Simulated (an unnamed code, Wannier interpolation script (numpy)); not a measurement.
## Strain and the Hall conductivities of MnRh

How sensitive is the Hall response of MnRh to the lattice?

Calculated with the unnamed code; PBE, plane waves, spinors with spin–orbit coupling; Wannier interpolation.

## Step 1: Starting point

The structure is cubic, space group Pm-3m (No. 221). The conventional cell has a = 3.044 Å, b = 3.044 Å, c = 3.044 Å, α = 90.00°, β = 90.00°, γ = 90.00°. Mn has 8 Rh at 2.64 Å nearest. Rh has 8 Mn at 2.64 Å nearest. Farther neighbours are not listed.

As a file:

```cif
data_structure
_symmetry_space_group_name_H-M 'P 1'
_symmetry_Int_Tables_number 1
_cell_length_a 3.0440
_cell_length_b 3.0440
_cell_length_c 3.0440
_cell_angle_alpha 90.000
_cell_angle_beta 90.000
_cell_angle_gamma 90.000
_cell_volume 28.21
loop_
_atom_site_label
_atom_site_type_symbol
_atom_site_fract_x
_atom_site_fract_y
_atom_site_fract_z
_atom_site_occupancy
Mn1 Mn 0.00000 0.00000 0.00000 1
Rh2 Rh 0.50000 0.50000 0.50000 1
```

The cell is taken from the Crystallography Open Database. 

## Step 2: The state with spin–orbit coupling, the unnamed code

Anomalous and spin Hall currents need spin–orbit coupling here, so the states are spinors from the start. The run fixes the density and the energy scale for the windows of the Wannier step. With the coupling on, the direction of the moments lowers the symmetry and decides which components may be finite. A path through the zone is solved too, as a test for the model.

Starting order: parallel moments, majority spin along (0.00, 0.00, 1.00).

File input.yaml:

```yaml
crystal:
  lattice:
    - [3.044, 0.0, 0.0]
    - [0.0, 3.044, 0.0]
    - [0.0, 0.0, 3.044]
  atoms:
    - { symbol: Mn, position: [0.0, 0.0, 0.0], spin: 3.5, spin_axis: [0.0, 0.0, 1.0] }
    - { symbol: Rh, position: [0.5, 0.5, 0.5] }
kpoints:
  mp_grid: { grid: [7, 7, 7] }
  band_path:
    path:
      - [0.0, 0.0, 0.0]
      - [0.0, 0.5, 0.0]
      - [0.5, 0.5, 0.0]
      - [0.0, 0.0, 0.0]
      - [0.5, 0.5, 0.5]
      - [0.0, 0.5, 0.0]
    npoints: 15
scf:
  occupations: { method: fermi_dirac, width: 0.05 }
  n_extra_bands: 22
  max_iter: 120
hamiltonian:
  xc: pbe
  pseudopotentials: { kind: nc_fr }
magnetization:
  noncollinear: true
  spin_orbit: true
basis:
  ecutwfc: 1040.0
output:
  write_bands: true
  eigenvalues: true
checkpoint:
  write: ck
```

Started as:

```console
$ dft run input.yaml --threads 2 --pin off --max-ram 5120MiB --backend cpu --events-out ev --progress --plain --runs-dir out
```

Numbers of over 12 decimals in the logs are rounded to 6 here.

Output:

```text
Warning: basis.ecutwfc = 1040 eV is below the records' recommended 1306.14654 eV, and the density's cutoff is lower with it unless basis.ecutrho_ratio is high enough to keep the records' density cutoff: compare with a run at a higher cutoff
scf.n_extra_bands = 22 over 32 filled bands (N_el = 32.0): the run solves 54 bands
Engine: dft, aarch64-unknown-linux-gnu
Pseudopotentials: kind: nc_fr
[...]
k-point 0: bands = [... 28 lower, 17.3476, 17.3653, 18.6644, 18.7391, 18.8069, 20.2630, 20.2633, 21.1265, ... 18 higher]
  k-point 1: bands = [... 28 lower, 17.1598, 17.4350, 18.2274, 18.3713, 18.5881, 20.0083, 20.3397, 20.6766, ... 18 higher]
  k-point 2: bands = [... 28 lower, 17.3536, 17.3736, 17.5416, 17.6593, 18.1814, 19.3731, 19.9282, 20.0130, ... 18 higher]
  k-point 39: bands = [... 28 lower, 17.5096, 17.5798, 18.1466, 18.1569, 19.1489, 19.1607, 21.2184, 21.2195, ... 18 higher]
[key lines of the parts left out:]
SCF converged after 12 iterations
Magnetization: |M| = 4.0734 μB,  M = (-0.0000, -0.0000, +4.0734) μB
Free energy (F): -6155.165115 eV
Fermi energy:    18.391836 eV
```

Wall time 50 s (2 threads of Arm Neoverse V2, shared host); peak memory 0.64 GiB; 99 s of CPU time.

This step gave:

```yaml
fermi_energy: 18.39 eV
magnetization: 4.073 μB
```

The run ends ferromagnetic, in the typed pattern.

The cutoff lies under the one recommended for these potentials, to save time; total energies need not be converged at it.

## Step 3: The Wannier set

The dense sums are done on a tight-binding model made from this coarse mesh. The frozen window covers the Fermi energy, where the model has to be best; the outer window reaches high to give the trial orbitals states to project on.

Trial orbitals: Mn 4s, Mn 4p, Mn 3d, Rh 5s, Rh 5p and Rh 4d (36 spinor functions). The windows are counted from the Fermi energy of the run before: outer to 42.6 eV above it, frozen to 3.0 eV.

input.yaml, the sections that differ from step 2:

```yaml
kpoints:
  mp_grid: { grid: [7, 7, 7] }
checkpoint:
  read: ck
  post_process_only: true
output:
  wannier:
    kmesh: [5, 5, 5]
    projections:
      - { species: Mn, l: s, shell: 4 }
      - { species: Mn, l: p, shell: 4 }
      - { species: Mn, l: d, shell: 3 }
      - { species: Rh, l: s, shell: 5 }
      - { species: Rh, l: p, shell: 5 }
      - { species: Rh, l: d, shell: 4 }
    seedname: w
    disentanglement: { window: [10.52, 61.01], frozen_window: [10.52, 21.39] }
# crystal, scf, hamiltonian, magnetization, basis: as in step 2
```

Output:

```text
[...]
Mn: the file doesn't list 4p, so it is added from the neutral free atom
Rh: the file doesn't list 5p, so it is added from the neutral free atom
[...]
Crystal: 2 atoms, lattice volume = 28.206 Å³
Basis set: ecut = 1040 eV, 2109 PW (Γ)
Bands: 54, of which v1, the nominal top of the filled ones, is band 32 counted from 1 (31 counted from 0)
Symmetry: 8 space group operations + 8 with time reversal
[...]
--- Band table (eV; the first three rows and the last of 40) ---
  k-point 0: bands = [... 28 lower, 17.3476, 17.3653, 18.6644, 18.7391, 18.8069, 20.2630, 20.2633, 21.1265, ... 18 higher]
  k-point 1: bands = [... 28 lower, 17.1598, 17.4350, 18.2274, 18.3713, 18.5881, 20.0083, 20.3397, 20.6766, ... 18 higher]
  k-point 2: bands = [... 28 lower, 17.3536, 17.3736, 17.5416, 17.6593, 18.1814, 19.3731, 19.9282, 20.0130, ... 18 higher]
  k-point 39: bands = [... 28 lower, 17.5096, 17.5798, 18.1466, 18.1569, 19.1489, 19.1607, 21.2184, 21.2195, ... 18 higher]
[key lines of the parts left out:]
Magnetization: |M| = 4.0734 μB,  M = (-0.0000, +0.0000, +4.0734) μB
Free energy (F): -6155.165115 eV
Fermi energy:    18.391836 eV
```

The job ended after 61 s (2 threads; peak memory 1 GiB; 2 min of CPU time).

The run warns that some states missed the solver's threshold; the test on the path below shows whether that reached the model.

The run wrote the overlaps, projections and energies for the next step.

## Step 4: Berry-phase sums

The Berry curvature peaks sharply where spin–orbit coupling splits states near the Fermi energy, so the sum is repeated on finer meshes, and a temperature smooths the occupation step.

A script picks the subspace from the projections, lowers the spread by a short descent, and takes spin and orbital operators from the orthonormalised projections. Pairs of states closer than 0.02 eV are damped in the spin and orbital sums (the key broadening serves the optics alone). Meshes are rounded to multiples of the Wannier mesh, and the results are averaged over the point group, which imposes its zeros and equalities. The tops of the windows are set anew from the energies on the Wannier mesh. The key l_leaves_out drops the listed p shells from the orbital operator. Vectors are given as (σ_yz, σ_zx, σ_xy). The axis is that of the majority spin, which the programs print as a positive magnetization (up less down electrons); the magnetic moment of electrons points against their spin, so papers that count along it give the other sign.

File berry.in:

```
seed = w
model = projections
fermi_energy = 18.39184
temperature = 300
threads = 2
electrons = 16
moments = 0.000 -0.000 3.318  -0.000 -0.000 0.474
meshes = 15 15 15  35 35 35  50 50 50
reduce_mesh = true
outer_window = 10.52 60.69
frozen_window = 10.52 21.39
subspace_iterations = 15
spread_steps = 150
start = atomic
l_leaves_out = 2 5  # p shells of the metals
broadening = 0.1
plane = -0.0 -0.5 -0.5  0 1 0  0 0 1
plane_points = 61
node_window = 0.2
node_mesh = 14
tight_binding_limit = true
bands_file = bands.tsv
path = 0 0 0  0 0.5 0  0.5 0.5 0  0 0 0  0.5 0.5 0.5  0 0.5 0
check_window = 1.5
```

Started as:

```console
$ python berry.py berry.in
```

Output:

```text
Wannier interpolation of Berry-phase quantities

 bands 84, functions 36, k-points 125 (5 5 5), neighbours 6
 states in the outer window: 63 to 67; frozen: 20 to 23
 subspace: Omega_I = 25.4425 A^2 after 15 iterations; least singular value of the projections 5.69e-02; spread descent 49 steps; share on the trial orbitals 0.9891
 total spread 41.2575 A^2
   n      centre (A)                     spread (A^2)
   1    0.0000    0.0000    0.0000     1.4554
   2    0.0000    0.0000    0.0000     1.4345
   3    0.0000    0.0000    0.0000     1.7258
   4    0.0000    0.0000    0.0000     1.8152
   5    0.0000    0.0000    0.0000     1.7258
   6    0.0000    0.0000    0.0000     1.8152
[...]
sums are averaged over 16 operations of the point group (8 with time reversal)
 Fermi level of the model for 16 electrons at 300 K: 18.4605 eV (+69 meV from the typed one)

 bands on the path within 1.5 eV of the Fermi level: miss against the run's own, r.m.s. 17.8 meV, largest 94 meV (1165 levels)
 model ready after 15 s

 anomalous Hall conductivity at the Fermi level (S/cm)
   mesh            T = 0: yz          zx          xy    |  T: yz          zx          xy       seconds   points summed
   15   15   15          0.0         0.0      -767.9  |         0.0         0.0      -644.7       4.5      3375
   35   35   35          0.0         0.0      -194.3  |         0.0         0.0      -555.3       6.5      5000
   50   50   50          0.0         0.0      -916.1  |         0.0         0.0      -630.6      19.4     15750
 mesh 15 15 15: spin Hall z:xy x:yz y:zx     297.2     441.3     424.4; orbital    2086.7    1996.9    1918.6; Nernst   0.000   0.000  -2.591
 mesh 35 35 35: spin Hall z:xy x:yz y:zx     370.0     552.6     553.0; orbital    1992.7    1860.5    1912.7; Nernst   0.000   0.000   0.579
 mesh 50 50 50: spin Hall z:xy x:yz y:zx     369.9     606.9     569.3; orbital    2080.9    2037.9    2016.2; Nernst   0.000   0.000  -1.022
 without the off-diagonal position elements, mesh 35 35 35, at T:         0.0         0.0      -547.9
 largest part removed by the averaging on the shifted mesh 15 15 15 (noise of model and mesh): ahc 52, shc 202, ohc 107

 at the Fermi level, T = 300 K: states below 16.001, density of states 1.580 /eV a cell
 anomalous Nernst conductivity yz zx xy (A/(m K)):     0.000     0.000    -1.022
 plasma energies xx yy zz (eV):    5.699    5.699    5.679
 spin moment of the model (muB):    0.000    0.000    4.118
 orbital moment about the atoms (muB):   0.0000   0.0000   0.0303
 spin Hall conductivity ((hbar/e) S/cm); rows current, columns field
   x         0.0        0.0        0.0
             0.0        0.0      606.9
             0.0     -569.3        0.0
   y         0.0        0.0     -606.9
             0.0        0.0        0.0
           569.3        0.0        0.0
   z         0.0      369.9        0.0
          -369.9        0.0        0.0
             0.0        0.0        0.0
 orbital (atom-centred) Hall conductivity ((hbar/e) S/cm); rows current, columns field
   x         0.0        0.0        0.0
             0.0        0.0     2037.9
             0.0    -2016.2        0.0
   y         0.0        0.0    -2037.9
             0.0        0.0        0.0
          2016.2        0.0        0.0
   z         0.0     2080.9        0.0
         -2080.9        0.0        0.0
             0.0        0.0        0.0
[...]
curvature map on 61 x 61 points: largest |Omega| x y z (A^2)        0.0    14530.3     5536.6

 touching points of neighbouring bands within 0.2 eV: 17 found (21 s; the search isn't exhaustive)
    k (fractional)              lower band  E-EF (eV)  Chern number
   0.4999   0.2502   0.5000       15      -0.152 line or unresolved
   0.2502   0.4999  -0.5000       15      -0.152 line or unresolved
  -0.1633   0.1633   0.3732       16      -0.173 line or unresolved
   0.1633  -0.1633   0.3732       16      -0.173 line or unresolved
   0.4403   0.3786   0.0000       14      -0.100 line or unresolved
   0.3786   0.4403   0.0000       14      -0.100 line or unresolved
  -0.1633  -0.1633  -0.3732       16      -0.173 line or unresolved
   0.1633   0.1633  -0.3732       16      -0.173 line or unresolved
  -0.0322   0.5000  -0.4766       13       0.165       -1
   0.5000  -0.0322  -0.4766       13       0.165       -1
  -0.1633  -0.1633   0.3732       16      -0.173 line or unresolved
  -0.1633   0.1633  -0.3732       16      -0.173 line or unresolved
   0.1633  -0.1633  -0.3732       16      -0.173 line or unresolved
   0.3076   0.4435   0.0000       15      -0.064 line or unresolved
   0.4435   0.3076   0.0000       15      -0.064 line or unresolved
   0.4551  -0.2193   0.0000       16      -0.021 line or unresolved
  -0.2193   0.4551   0.0000       16      -0.021 line or unresolved

 done after 78 s
```

Wall time 78 s (2 threads); peak memory 0.57 GiB.

Counting electrons on the dense mesh moves the Fermi energy by +69 meV from the typed one; the mesh and smearing of the self-consistent run and the miss of the model all enter. All sums of the script use the moved value.

The model follows the run's bands within 1.5 eV of the Fermi energy to 18 meV r.m.s. and 94 meV at worst, inside the 50 and 400 meV that were set as limits.

On the meshes from coarse to fine the Hall conductivity along the spin axis at 300 K reads -645, -555 and -631 S/cm. The last step changes it by about 12 %, so the sum is not converged.

On the meshes from coarse to fine the spin Hall component z:xy at 300 K reads 297, 370 and 370 (hbar/e) S/cm. The last step changes it by under 1 %.

T = 300 K, mesh [50, 50, 50]. The anomalous Hall conductivity, xy by shift of the Fermi energy, zero at the neutral filling:

| shift of the Fermi energy (eV) | anomalous Hall conductivity, xy (S/cm) |
| --- | --- |
| -1.50 | 1390 |
| -1.40 | 1413 |
| -1.35 | 27.3 |
| -1.25 | -373 |
| -1.20 | -300 |
| -1.10 | -468 |
| -1.00 | -1048 |
| -0.95 | -1436 |
| -0.85 | -1310 |
| -0.75 | -518 |
| -0.70 | 64.5 |
| -0.60 | 296 |
| -0.55 | 147 |
| -0.45 | -94.4 |
| -0.35 | -357 |
| -0.30 | -319 |
| -0.20 | -412 |
| -0.10 | -512 |
| -0.05 | -662 |
| 0.00 | -631 |
| 0.05 | -508 |
| 0.10 | -523 |
| 0.20 | -655 |
| 0.30 | -535 |
| 0.35 | -430 |
| 0.45 | -668 |
| 0.55 | -641 |
| 0.60 | -508 |
| 0.70 | -557 |
| 0.75 | -702 |
| 0.85 | -686 |
| 0.95 | -327 |
| 1.00 | -463 |
| 1.10 | 15.9 |
| 1.20 | 1695 |
| 1.25 | 414 |
| 1.35 | -524 |
| 1.40 | -650 |
| 1.50 | -241 |

T = 300 K, mesh [50, 50, 50]. Table of spin Hall conductivity, z:xy by shift of the Fermi energy, zero at the neutral filling:

shift of the Fermi energy (eV), spin Hall conductivity, z:xy ((hbar/e) S/cm) and a bar from the least value:
```
    -1.50         61 #####
    -1.40        135 #######
    -1.30        -96 
    -1.20        394 ###############
    -1.10        541 ####################
    -1.00        790 ############################
    -0.90        854 ##############################
    -0.80        465 ##################
    -0.65         42 ####
    -0.55         40 ####
    -0.45         96 ######
    -0.35        160 ########
    -0.25        284 ############
    -0.15        381 ###############
    -0.05        411 ################
     0.00        370 ###############
     0.05        319 #############
     0.15        381 ###############
     0.25        372 ###############
     0.35        311 #############
     0.45        389 ###############
     0.55        180 #########
     0.65         60 #####
     0.80        -28 ##
     0.90         96 ######
     1.00        121 #######
     1.10         29 ####
     1.20        -17 ##
     1.30         55 #####
     1.40        271 ############
     1.50        284 ############
```

## Step 5: Self-consistent run, the unnamed code

The cell is changed (volume strain +0.060, counted from the unstrained cell), and the chain is run anew.

Starting order: parallel moments, majority spin along (0.00, 0.00, 1.00).

The cell differs from the one that the last finished run ended in (a 3.044 → 3.104 Å, b 3.044 → 3.104 Å, c 3.044 → 3.104 Å).

input.yaml, the sections that differ from step 3:

```yaml
crystal:
  lattice:
    - [3.10370143, 0.0, 0.0]
    - [0.0, 3.10370143, 0.0]
    - [0.0, 0.0, 3.10370143]
  atoms:
    - { symbol: Mn, position: [0.0, 0.0, 0.0], spin: 3.5, spin_axis: [0.0, 0.0, 1.0] }
    - { symbol: Rh, position: [0.5, 0.5, 0.5] }
kpoints:
  mp_grid: { grid: [7, 7, 7] }
  band_path:
    path:
      - [0.0, 0.0, 0.0]
      - [0.0, 0.5, 0.0]
      - [0.5, 0.5, 0.0]
      - [0.0, 0.0, 0.0]
      - [0.5, 0.5, 0.5]
      - [0.0, 0.5, 0.0]
    npoints: 15
output:
  write_bands: true
  eigenvalues: true
checkpoint:
  write: ck
# scf, hamiltonian, magnetization, basis: as in step 3
```

Started as:

```console
$ dft run input.yaml --threads 2 --pin off --max-ram 5120MiB --backend cpu --events-out ev --progress --plain --runs-dir out
```

Output:

```text
[...]
Crystal: 2 atoms, lattice volume = 29.898 Å³
Basis set: ecut = 1040 eV, 2301 PW (Γ)
Bands: 54, of which v1, the nominal top of the filled ones, is band 32 counted from 1 (31 counted from 0)
Symmetry: 8 space group operations + 8 with time reversal
[...]
k-points: 40 of 343 (time reversal used)
[...]
k-point 0: bands = [... 28 lower, 16.0685, 16.0795, 17.2733, 17.3503, 17.4189, 18.9755, 18.9757, 19.7715, ... 18 higher]
  k-point 1: bands = [... 28 lower, 15.9820, 16.1345, 16.8820, 17.0290, 17.2171, 18.7506, 19.0472, 19.3733, ... 18 higher]
  k-point 2: bands = [... 28 lower, 16.0826, 16.1380, 16.3037, 16.3223, 16.8630, 18.1868, 18.6932, 18.7739, ... 18 higher]
  k-point 39: bands = [... 28 lower, 16.3755, 16.4514, 16.8648, 16.8752, 17.8373, 17.8491, 19.8974, 19.8986, ... 18 higher]
[key lines of the parts left out:]
SCF converged after 12 iterations
Magnetization: |M| = 4.1102 μB,  M = (-0.0000, +0.0000, +4.1102) μB
Free energy (F): -6155.104431 eV
Fermi energy:    17.053170 eV
```

It took 54 s on 2 threads; peak memory 0.66 GiB; 1.8 min of CPU time.

Read from the output:

```
Fermi energy  : 17.05 eV
magnetization : 4.110 μB
```

The run ends ferromagnetic, in the typed pattern.

## Step 6: Wannier functions

The Wannier step is made anew for this run.

Trial orbitals: Mn 4s, Mn 4p, Mn 3d, Rh 5s, Rh 5p and Rh 4d (36 spinor functions). The windows are counted from the Fermi energy of the run before: outer to 41.0 eV above it, frozen to 3.0 eV.

input.yaml, the sections that differ from step 5:

```yaml
kpoints:
  mp_grid: { grid: [7, 7, 7] }
checkpoint:
  read: ck
  post_process_only: true
output:
  wannier:
    kmesh: [5, 5, 5]
    projections:
      - { species: Mn, l: s, shell: 4 }
      - { species: Mn, l: p, shell: 4 }
      - { species: Mn, l: d, shell: 3 }
      - { species: Rh, l: s, shell: 5 }
      - { species: Rh, l: p, shell: 5 }
      - { species: Rh, l: d, shell: 4 }
    seedname: w
    disentanglement:
      window: [9.55, 58.05]
      frozen_window: [9.55, 20.05]
      conv_tol: 1.0e-07
      mix: 0.5
    minimise: true
    conv_tol: 1.0e-05
    max_iter: 1500
    write_tb: true
    ahc: { kmesh: [15, 15, 15], sigma_tolerance_s_per_cm: 10.0 }
# crystal, scf, hamiltonian, magnetization, basis: as in step 5
```

Output:

```text
[...]
Mn: the file doesn't list 4p, so it is added from the neutral free atom
Rh: the file doesn't list 5p, so it is added from the neutral free atom
[...]
Crystal: 2 atoms, lattice volume = 29.898 Å³
Basis set: ecut = 1040 eV, 2301 PW (Γ)
Bands: 54, of which v1, the nominal top of the filled ones, is band 32 counted from 1 (31 counted from 0)
Symmetry: 8 space group operations + 8 with time reversal
[...]
k-point 2: bands = [... 28 lower, 16.0826, 16.1380, 16.3037, 16.3223, 16.8630, 18.1868, 18.6932, 18.7739, ... 18 higher]
  k-point 39: bands = [... 28 lower, 16.3755, 16.4514, 16.8648, 16.8752, 17.8373, 17.8491, 19.8974, 19.8986, ... 18 higher]
Wannier search: line search 1 of at most 1500: gauge-dependent spread (as the search counts it) 16.2585821 Å², largest recent change 6.8e0 Å² and fall left 5.6e-2 Å² against conv_tol 1.0e-5 Å², 0 stops escaped
[key lines of the parts left out:]
Magnetization: |M| = 4.1102 μB,  M = (+0.0000, -0.0000, +4.1102) μB
Free energy (F): -6155.104431 eV
Fermi energy:    17.053170 eV
```

The job ended after 5 min (2 threads; peak memory 1.1 GiB).

Read from the output:

```yaml
gauge_invariant_spread: 25.80 Å²
total_spread: 31.56 Å²
line_searches_of_the_spread: 40
subspace_iterations: 82
mean_miss_of_frozen_states_between_mesh_points: 0.002066 eV
```

The run warns that some states missed the solver's threshold; the test on the path below shows whether that reached the model.

[end of part 1 of 2]

[Logs and program files are shortened in this print: banners, set-up blocks, solver, clock and traceback lines can be left out without a mark of their own.]

[Logs are printed without paths, hosts, clocks, repeated set-up lines and the standing remarks that a program may print on its own settings, such as how far it seeks lower states.]

[Hosts, paths, dates, database ids (printed as entryN), source tags and the programs' standing remarks are cut or masked in the printed files.]

[Where a cell is said to come from a database of computed structures, the database is the Materials Project.]

[Lattice constants of own cells that a recipe calls measured were typed without a cited source.]
